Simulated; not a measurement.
# Cs2LiScF6 (Fm-3m): G0W0 against the exchange fraction of its start, part 2 of 2

Aim: G0W0 for Cs2LiScF6 (Fm-3m) as the exact-exchange fraction of the start is raised.

G0W0 on a series of starts, plane waves, PAW. Known limits of the many-body steps: not at the basis limit; no spin-orbit coupling; coarse k mesh.

So far. Step 5 (Start PBE with 35 % screened exact exchange): Against the run with 2×2×2 mesh, 708 empty bands, screening to 150 eV, PAW set soft_1 files on PBE with 10 % screened exact exchange, the gap moves by +0.81 eV, while the start moved by +2.43 eV.

## (6) Start PBE with 50 % screened exact exchange

This step: G0W0 on PBE with a share 0.5 of screened exact exchange (omega 0.2078 1/A), plane waves, PAW; PAW set soft_1.

input.yaml

```yaml
crystal:
  lattice:
    - [0.0, 4.3957373378, 4.3957373378]
    - [4.3957373378, 0.0, 4.3957373378]
    - [4.3957373378, 4.3957373378, 0.0]
  atoms:
    - { symbol: Cs, position: [0.75, 0.75, 0.75] }
    - { symbol: Cs, position: [0.25, 0.25, 0.25] }
    - { symbol: Li, position: [0.5, 0.5, 0.5] }
    - { symbol: Sc, position: [0.0, 0.0, 0.0] }
    - { symbol: F, position: [0.76533224, 0.23466776, 0.23466776] }
    - { symbol: F, position: [0.23466776, 0.23466776, 0.76533224] }
    - { symbol: F, position: [0.23466776, 0.76533224, 0.76533224] }
    - { symbol: F, position: [0.23466776, 0.76533224, 0.23466776] }
    - { symbol: F, position: [0.76533224, 0.23466776, 0.76533224] }
    - { symbol: F, position: [0.76533224, 0.76533224, 0.23466776] }
kpoints:
  mp_grid: { grid: [2, 2, 2] }
hamiltonian:
  xc:
    exchange: pbe
    correlation: pbe
    exx: { coeff: 0.5, omega: 0.2078 }
  pseudopotentials: { kind: paw, paw: { folder: soft_1 } }
scf:
  occupations: { method: fixed }
gw:
  n_empty_bands: 708
  ecut_chi: 150.0
  qp_bands: [v3, c3]
  qp_kpoints: band_edges
  screening: { model: contour_deformation }
```

On the command line:

```
$ dft run input.yaml --threads 2 --pin off --max-ram 92160MiB --backend cuda --events-out ev --progress --plain --runs-dir out --devices 1 --max-vram 13GiB
```

Numbers of over 12 decimals in the logs are rounded to 6 here.

What it wrote:

```text
[...]
GPUs: using 1 of 1 available (devices: 1).
[...]
GPU FFT provider: cuFFT
GPU libraries: cuBLAS 13.8.2, cuFFT 12.4.0, cuSOLVER 12.3.4
Crystal: 10 atoms, lattice volume = 169.873 Å³
Basis set: ecut = 420 eV, 3287 PW (Γ)
Bands: 47, of which v1, the nominal top of the filled ones, is band 37 counted from 1 (36 counted from 0)
Symmetry: 48 space group operations
[...]
k-points: 3 of 8
[...]
1    35     -1.0849   -30.3185     3.9483   -26.4335  0.8440    -1.0215    -1.0215  root
     1    36     -1.0037   -30.0114     3.7684   -26.2597  0.8475    -0.9870    -0.9870  root
[...]
2    37     -1.0682   -29.9082     3.7718   -26.1442  0.8472    -1.0604    -1.0604  root
     2    38     10.7180   -10.2207    -4.4673   -15.9636  0.8672    12.0020    11.9936  root
     2    39     10.8002   -10.6970    -4.4187   -16.4275  0.8658    12.1211    12.1121  root
     2    40     10.8002   -10.6970    -4.4187   -16.4275  0.8658    12.1211    12.1121  root
[key lines of the parts left out:]
Free energy (F): -18568.014240 eV
Fermi energy:    -0.936309 eV
```

The job ended after 47 s (1 × NVIDIA H100 80GB HBM3 (shared by 6 runs) with 2 threads of AMD EPYC 7R13 (Zen 3), shared host; peak memory 1.6 GiB).

Numbers from this step:

- bands summed: 745
- RPA ε∞ on this mesh (eigenvalues): 1.892, 1.892, 1.892
- plane waves in the screening matrix: 725
- G0W0 gap on the mesh: 12.78 eV
- k of the valence top: 0, 0, 0
- k of the conduction bottom: 0, 0, 0
- starting gap on the mesh: 11.56 eV
- least direct G0W0 gap on the computed points: 12.78 eV

Against the run with 2×2×2 mesh, 708 empty bands, screening to 150 eV, PAW set soft_1 files on PBE with 35 % screened exact exchange, the gap moves by +0.40 eV, while the start moved by +1.51 eV.

## (7) Start PBE with 75 % screened exact exchange

This step: G0W0 on PBE with a share 0.75 of screened exact exchange (omega 0.2078 1/A), plane waves, PAW; PAW set soft_1.

Edit input.yaml of step 6 so:

```diff
@@ -22,3 +22,3 @@
     correlation: pbe
-    exx: { coeff: 0.5, omega: 0.2078 }
+    exx: { coeff: 0.75, omega: 0.2078 }
   pseudopotentials: { kind: paw, paw: { folder: soft_1 } }
```

What it wrote:

```text
[...]
GPUs: using 1 of 1 available (devices: 1).
[...]
GPU FFT provider: cuFFT
GPU libraries: cuBLAS 13.8.2, cuFFT 12.4.0, cuSOLVER 12.3.4
Crystal: 10 atoms, lattice volume = 169.873 Å³
Basis set: ecut = 420 eV, 3287 PW (Γ)
Bands: 47, of which v1, the nominal top of the filled ones, is band 37 counted from 1 (36 counted from 0)
Symmetry: 48 space group operations
[...]
k-points: 3 of 8
[...]
1    35     -2.6993   -29.4655     3.1733   -27.4858  0.8714    -1.5108    -1.5058  root
     1    36     -2.5837   -29.3119     3.0777   -27.3799  0.8733    -1.4425    -1.4380  root
[...]
2    37     -2.6582   -29.3970     3.1292   -27.4378  0.8723    -1.4931    -1.4883  root
     2    38     11.7378    -9.6888    -3.9263   -14.0551  0.8918    12.1785    12.1777  root
     2    39     11.8134   -10.1372    -3.8729   -14.4953  0.8908    12.2995    12.2987  root
     2    40     11.8134   -10.1372    -3.8729   -14.4953  0.8908    12.2995    12.2987  root
[key lines of the parts left out:]
Free energy (F): -18578.435396 eV
Fermi energy:    -2.521554 eV
```

Wall time 42 s (1 × NVIDIA H100 80GB HBM3 (shared by 6 runs) with 2 threads); peak memory 1.6 GiB.

Numbers from this step:

* bands summed: 745
* RPA ε∞ on this mesh (eigenvalues): 1.766, 1.766, 1.766
* plane waves in the screening matrix: 725
* G0W0 gap on the mesh: 13.06 eV
* k of the valence top: 0, 0, 0
* k of the conduction bottom: 0, 0, 0
* starting gap on the mesh: 13.77 eV
* least direct G0W0 gap on the computed points: 13.06 eV

Against the run with 2×2×2 mesh, 708 empty bands, screening to 150 eV, PAW set soft_1 files on PBE with 50 % screened exact exchange, the gap moves by +0.29 eV, while the start moved by +2.21 eV.

## (8) The series

All with 2×2×2 mesh, 708 empty bands, screening to 150 eV, PAW set soft_1 files. The hybrids mix exact exchange into PBE, at short range alone; the row at zero is PBE. Times are wall times on 1 × NVIDIA H100 80GB HBM3 (shared by 6 runs) with 2 threads of AMD EPYC 7R13 (Zen 3), shared host, good to a factor of about two.

```csv
exact-exchange fraction,starting gap (eV),G0W0 gap (eV),shift (eV),mean RPA ε∞,time
0,6.69,11.17,+4.48,2.33,17 s
0.05,7.16,11.37,+4.22,2.27,34 s
0.1,7.62,11.57,+3.94,2.21,37 s
0.35,10.05,12.37,+2.33,1.99,37 s
0.5,11.56,12.78,+1.22,1.89,47 s
0.75,13.77,13.06,−0.71,1.77,42 s
```

How the two edges are built up, in eV (the quasiparticle level is the starting level plus Σx plus Σc less Vxc):

```csv
run,edge,start,Σx,Σc,Vxc,Z,QP
PBE,valence top,2.20,-31.49,5.92,-23.62,0.77,0.25
PBE,conduction bottom,8.89,-11.33,-5.87,-19.74,0.79,11.42
PBE with 75 % screened exact exchange,valence top,-2.52,-29.45,3.10,-27.51,0.87,-1.36
PBE with 75 % screened exact exchange,conduction bottom,11.25,-5.39,-2.78,-8.62,0.92,11.71
```

For a hybrid start, Vxc holds its share of exact exchange.

## (9) What came out

```
PBE                                   : start 6.69 eV, G0W0 11.17 eV
PBE with 5 % screened exact exchange  : start 7.16 eV, G0W0 11.37 eV
PBE with 10 % screened exact exchange : start 7.62 eV, G0W0 11.57 eV
PBE with 35 % screened exact exchange : start 10.05 eV, G0W0 12.37 eV
PBE with 50 % screened exact exchange : start 11.56 eV, G0W0 12.78 eV
PBE with 75 % screened exact exchange : start 13.77 eV, G0W0 13.06 eV
known limits                          : not at the basis limit; no spin-orbit coupling; coarse k mesh
```

From 0 to 0.75 the starting gap changes by +7.09 eV and the G0W0 gap by +1.89 eV, while the mean ε∞ goes from 2.33 to 1.77. Between PBE with 50 % screened exact exchange and PBE with 75 % screened exact exchange the G0W0 conduction edge passes to a state of another character (Σx -10.0 against -5.4 eV), so the series joins unlike states. Near the crossing the other state may lie outside the window of levels solved, and the gap is then an upper bound. Bands and cutoff are finite, so the gap is not at the basis limit. The miss can reach some tenths of an eV and take either sign; the mesh is an error of its own. The 2×2×2 mesh is coarse for this cell (its supercell is 12 Å along the shortest edge). The RPA ε∞ on it, from the PBE start, is 2.33; such meshes misread the long-range screening, most where the gap is narrow. The many-body steps are scalar-relativistic: spin-orbit coupling is not in them.

[Paths, hosts, dates, memory and timing lines, banners, echoed tables and standing remarks are left out of the program output.]

[Logs are printed without paths, hosts, clocks, repeated set-up lines and the standing remarks that a program may print on its own settings, such as how far it seeks lower states.]

[Runs of the session that timed out or met a known fault of the program may be left out.]

[Cells called generated may have been cut or substituted from an entry of the Crystallography Open Database or the Materials Project.]

[Hosts, paths, dates, database ids (printed as entryN), source tags and the programs' standing remarks are cut or masked in the printed files.]
